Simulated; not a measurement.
# Quasiparticle gap of CdCu2GeSe4 (I-42m)

How far does one-shot GW move the r2SCAN gap of CdCu2GeSe4 (I-42m)?

Main program and level: unnamed code; r2SCAN, then G0W0 on it, plane waves, PAW.

**The experiments to reproduce.**

- Gap 1.2 eV: direct allowed gap from extrapolation of (alpha h nu)^2; optical absorption; 300 K; bulk crystal (single crystal grown by horizontal Bridgman method, annealed at 770 K) (“Specific features of band structure and optical anisotropy of Cu2CdGeSe4 quaternary compounds”, 2013, arxiv:1311.6753).

This is a report of a sequence of runs, with most program output left out.

In doubt: one-shot GW on d or f shells is unsure (step 3), so the values of those runs are not to be relied on.

### Step 1. The starting structure

It takes space group I-42m (No. 121, tetragonal). Conventional cell: a = 5.748 Å, b = 5.748 Å, c = 11.053 Å, α = 90.00°, β = 90.00°, γ = 90.00°. Nearest to Cd lie 4 Se at 2.65 Å. Nearest to Cu lie 4 Se at 2.41 Å. Nearest to Ge lie 4 Se at 2.38 Å. Se has 1 Ge at 2.38 Å and 2 Cu at 2.41 Å and 1 Cd at 2.65 Å nearest. Farther neighbours and most contacts between anions are not listed.

As a file:

```cif
data_structure
_symmetry_space_group_name_H-M 'I-42m'
_symmetry_Int_Tables_number 121
_cell_length_a 5.7482
_cell_length_b 5.7482
_cell_length_c 11.0533
_cell_angle_alpha 90.000
_cell_angle_beta 90.000
_cell_angle_gamma 90.000
_cell_volume 365.22
loop_
_atom_site_label
_atom_site_type_symbol
_atom_site_symmetry_multiplicity
_atom_site_Wyckoff_symbol
_atom_site_fract_x
_atom_site_fract_y
_atom_site_fract_z
_atom_site_occupancy
Cd1 Cd 2 a 0.00000 0.00000 0.00000 1
Cu1 Cu 4 d 0.50000 0.00000 0.25000 1
Ge1 Ge 2 b 0.50000 0.50000 0.00000 1
Se1 Se 8 i 0.27050 0.27050 0.13370 1
```

The cell and positions come from the Crystallography Open Database and are kept as given unless a step says otherwise.

### Step 2. Bands along the symmetry lines

The cheap functional maps the bands first; the places of the edges decide which points the dearer methods must see.

This step: DFT, r2SCAN, plane waves, PAW; PAW set soft_1.

Input file input.yaml:

```yaml
crystal:
  lattice:
    - [-2.8741, 2.8741, 5.52665]
    - [2.8741, -2.8741, 5.52665]
    - [2.8741, 2.8741, -5.52665]
  atoms:
    - { symbol: Cd, position: [0.0, 0.0, 0.0] }
    - { symbol: Cu, position: [0.25, 0.75, 0.5] }
    - { symbol: Cu, position: [0.75, 0.25, 0.5] }
    - { symbol: Ge, position: [0.5, 0.5, 0.0] }
    - { symbol: Se, position: [0.4042, 0.4042, 0.541] }
    - { symbol: Se, position: [0.5958, 0.1368, 0.0] }
    - { symbol: Se, position: [0.8632, 0.8632, 0.459] }
    - { symbol: Se, position: [0.1368, 0.5958, 0.0] }
kpoints:
  mp_grid: { grid: [6, 6, 6] }
  band_path:
    path:
      - [[0.0, 0.0, 0.0], [0.0, 0.0, 0.5], [0.25, 0.25, 0.25], [0.0, 0.5, 0.0], [0.0, 0.0, 0.0], [0.5, 0.5, -0.5], [0.31761139, 0.68238861, -0.31761139]]
      - [[-0.31761139, 0.31761139, 0.31761139], [0.0, 0.0, 0.0]]
      - [[0.0, 0.0, 0.5], [-0.13522277, 0.13522277, 0.5]]
      - [[0.5, 0.5, -0.13522277], [0.5, 0.5, -0.5]]
    npoints: 10
hamiltonian:
  xc: r2scan
  pseudopotentials: { kind: paw, paw: { folder: soft_1 } }
scf:
  occupations: { method: fermi_dirac, width: 0.02 }
  n_extra_bands: 6
output:
  eigenvalues: true
  forces: true
  stress: true
```

Command:

```bash
> dft run input.yaml --threads 24 --pin off --max-ram 82944MiB --backend cuda --events-out ev --progress --plain --runs-dir out --devices 1 --max-vram 78GiB
```

Run time: 3.4 s. Hardware: 1 × NVIDIA GB200 (shared by 2 runs) with 24 threads of Arm Neoverse V2, shared host; peak memory 1.5 GiB; 8.7 s of CPU time.

This step gave:

```
pressure             : 0.8737 GPa
filled bands         : 68
gap                  : 0.2451 eV
valence top at       : Γ
conduction bottom at : Γ
least direct gap     : 0.2451 eV
```

The gap is direct, at Γ.

Electronic bands along the path, in eV, zero at the top of the highest nominally filled band:

```tsv
point	band 65	band 66	band 67	band 68	band 69	band 70	band 71	band 72
Γ	-1.60	-0.02	0.00	0.00	0.25	2.02	3.17	3.34
halfway	-1.27	-0.94	-0.81	-0.19	1.38	2.64	3.25	3.53
X	-1.16	-0.56	-0.36	-0.33	0.73	2.28	2.67	4.16
halfway	-1.08	-0.55	-0.50	-0.37	0.90	2.12	2.95	4.08
P	-0.83	-0.83	-0.55	-0.37	1.13	1.91	3.58	3.58
halfway	-0.93	-0.81	-0.79	-0.61	1.39	2.56	3.50	3.61
N	-1.27	-1.00	-0.81	-0.75	1.79	3.19	3.35	3.74
halfway	-1.27	-1.03	-0.46	-0.24	1.42	2.66	2.94	3.51
Γ	-1.60	-0.02	0.00	0.00	0.25	2.02	3.17	3.34
halfway	-1.44	-0.99	-0.38	-0.38	1.50	2.17	2.68	3.06
M	-1.32	-1.24	-0.71	-0.71	1.64	2.33	2.33	2.61
halfway	-1.32	-1.18	-0.89	-0.56	1.70	2.43	2.65	2.92
S	-1.28	-1.27	-0.86	-0.48	1.74	2.63	3.26	3.37
jump to S0	-1.28	-1.27	-0.86	-0.48	1.74	2.63	3.26	3.37
halfway	-1.15	-1.02	-0.64	-0.49	1.60	2.80	3.16	3.71
Γ	-1.60	-0.02	0.00	0.00	0.25	2.02	3.17	3.34
jump to X	-1.16	-0.56	-0.36	-0.33	0.73	2.28	2.67	4.16
halfway	-1.18	-0.63	-0.41	-0.39	0.84	2.42	2.72	4.17
R	-1.21	-0.82	-0.58	-0.43	1.10	2.69	2.83	4.06
jump to G	-1.21	-0.82	-0.58	-0.43	1.10	2.69	2.83	4.06
halfway	-1.37	-1.12	-0.85	-0.57	1.71	2.57	2.69	2.93
M	-1.32	-1.24	-0.71	-0.71	1.64	2.33	2.33	2.61
```

### Step 3. One-shot GW

G0W0 replaces the xc potential by the self-energy, built once from these orbitals. Only a window of levels is corrected, while the sums run over the empty bands that the input names. This step takes PAW set soft_1 files.

This step: G0W0 on r2SCAN, plane waves, PAW; PAW set soft_1.

input.yaml, the sections that differ from step 2:

```yaml
kpoints:
  mp_grid: { grid: [4, 4, 4] }
scf:
  occupations: { method: fixed }
gw:
  n_empty_bands: 919
  ecut_chi: 170.0
  qp_bands: [v2, c2]
  qp_kpoints: band_edges
  screening: { model: contour_deformation }
# crystal, hamiltonian: as in step 2
# output: removed
```

Wall time 96 s (1 × NVIDIA GB200 (shared by 2 runs) with 24 threads); peak memory 5.2 GiB; 3.7 min of CPU time.

This step gave:

| Quantity | Value |
| --- | --- |
| bands summed | 987 |
| RPA ε∞ on this mesh (eigenvalues) | 85.07, 85.07, 93.91 |
| plane waves in the screening matrix | 935 |
| q-points in the mesh | 64 |
| G0W0 gap on the mesh | 0.3292 eV |
| k of the valence top | 0, 0, 0 |
| k of the conduction bottom | 0, 0, 0 |
| starting gap on the mesh | 0.2433 eV |
| Z at the valence top | 0.6567 |
| Z at the conduction bottom | 0.7185 |
| least direct G0W0 gap on the computed points | 0.3292 eV |

The gap on the mesh goes from 0.24 eV to 0.33 eV, a correction of +0.09 eV. Between the two edge states, bare exchange in place of the xc potential would open the gap by 7.95 eV, and correlation takes back 7.86 eV.

Limits: finite bands, cutoff and mesh; mesh may overstate the screening; d shell near the gap, gap tends to lie low; no spin-orbit coupling; coarse k mesh. v1 is the top filled band, c1 the lowest empty one. The levels before and after the correction (eV, zero at the valence-band top of each column):

```tsv
	conduction bottom	valence top
Kohn-Sham	0.24	0.00
G0W0	0.33	0.00
```

```tsv
	level	occupation	energy (eV)
Kohn-Sham	Γ v2-v1	2	0.000
Kohn-Sham	Γ c1	0	0.243
Kohn-Sham	Γ c2	0	2.021
G0W0	Γ v2-v1	2	0.000
G0W0	Γ c1	0	0.329
G0W0	Γ c2	0	2.046
```

How the two edges are built up, in eV (the quasiparticle level is the starting level plus Σx plus Σc less Vxc):

```tsv
run	edge	start	Σx	Σc	Vxc	Z	QP
G0W0	valence top	8.61	-32.54	4.67	-27.81	0.66	8.55
G0W0	conduction bottom	8.85	-12.48	-3.20	-15.70	0.72	8.88
```

### Step 4. Spin-orbit coupling

Spin-orbit coupling can split or shift the edges; a non-collinear run measures by how much.

This step: DFT, r2SCAN with spin-orbit coupling, plane waves, PAW; PAW set soft_1.

input.yaml: that of step 3 with these lines changed.

```diff
@@ -15,13 +15,26 @@
 kpoints:
-  mp_grid: { grid: [4, 4, 4] }
+  mp_grid: { grid: [6, 6, 6] }
+  band_path:
+    path:
+      - [0.0, 0.0, 0.0]
+      - [0.0, 0.0, 0.5]
+      - [0.25, 0.25, 0.25]
+      - [0.0, 0.5, 0.0]
+      - [0.5, 0.5, -0.5]
+      - [0.31761139, 0.68238861, -0.31761139]
+      - [-0.31761139, 0.31761139, 0.31761139]
+      - [-0.13522277, 0.13522277, 0.5]
+    npoints: 1
 hamiltonian:
   xc: r2scan
-  pseudopotentials: { kind: paw, paw: { folder: soft_1 } }
+  pseudopotentials: { kind: paw_fr, paw: { folder: soft_1 } }
 scf:
-  occupations: { method: fixed }
-gw:
-  n_empty_bands: 919
-  ecut_chi: 170.0
-  qp_bands: [v2, c2]
-  qp_kpoints: band_edges
-  screening: { model: contour_deformation }
+  occupations: { method: fermi_dirac, width: 0.02 }
+  n_extra_bands: 12
+magnetization:
+  noncollinear: true
+  spin_orbit: true
+output:
+  eigenvalues: true
+  forces: true
+  stress: true
```

The job ended after 5.1 s (1 × NVIDIA GB200 (shared by 2 runs) with 24 threads; peak memory 1.9 GiB).

Numbers from this step:

```
pressure             : 0.8738 GPa
gap                  : 0.2017 eV
valence top at       : Γ
conduction bottom at : Γ
least direct gap     : 0.2017 eV
```

The gap stands −0.04 eV against r2SCAN.

With spin-orbit coupling the r2SCAN gap goes from 0.245 eV to 0.202 eV, a change of −0.043 eV, read at the same corners and edge points and on the mesh. Added to the G0W0 gap, 0.329 eV, it gives 0.286 eV.

### Step 5. Outcome

* r2SCAN gap: 0.25 eV, direct
* G0W0 gap on the mesh: 0.33 eV, from k = Γ to k = Γ
* with the spin-orbit change: 0.29 eV
* GW settings: 4×4×4 mesh, 919 empty bands, screening to 170 eV, PAW set soft_1 files
* known limits: not at the basis limit; mesh may overstate the screening; d shell near the gap, gap tends to lie low; coarse k mesh

**Reading.** The correction moves the gap on the mesh from 0.24 eV to 0.33 eV (+0.09 eV): the valence edge shifts by −0.06 eV and the conduction edge by +0.02 eV on the run's own scale. Z is 0.66 and 0.72 at the edges. The GW step took 96 s, about 28 times the 3.4 s of the r2SCAN step. The run is at finite bands, cutoff and mesh; with a second rung (495 bands and 102 eV gave 0.44 eV, 987 bands and 170 eV 0.33 eV), a line in one over the bands estimates the limit at 0.22 eV on this mesh. Against experiment, by G0W0@r2SCAN with the spin-orbit change: the direct gap of 0.29 eV lies −0.91 eV from the measured 1.2 eV (direct, 300 K, 2013). An exciton line or allowed optical edge lies below the quasiparticle gap by the binding energy; a forbidden edge can push the onset above it. The step to the limit would move the fundamental gap by −0.11 eV. The calculation has static nuclei and no excitons; a measured gap holds zero-point and thermal motion, which mostly lowers it. The 4×4×4 mesh is coarse for this cell (its supercell is 27 Å along the shortest edge). The RPA ε∞ on it, from the r2SCAN start, is 85.07 and 93.91; such meshes misread the long-range screening, most where the gap is narrow. The RPA ε∞ on this mesh reaches over 25; with a narrow direct gap a coarse mesh can overstate it, and the correction is then too small. A d shell, filled or nearly so, lies near the gap. One-shot GW converges very slowly in bands there, not always from below, and on a semilocal start the gap tends to come out low; starts rich in exact exchange can overshoot instead.

[Paths, hosts, dates, memory and timing lines, banners, echoed tables and standing remarks are left out of the program output.]

[Logs are printed without paths, hosts, clocks, repeated set-up lines and the standing remarks that a program may print on its own settings, such as how far it seeks lower states.]

[Runs of the session that timed out or met a known fault of the program may be left out.]

[Cells called generated may have been cut or substituted from an entry of the Crystallography Open Database or the Materials Project.]

[Hosts, paths, dates, database ids (printed as entryN), source tags and the programs' standing remarks are cut or masked in the printed files.]
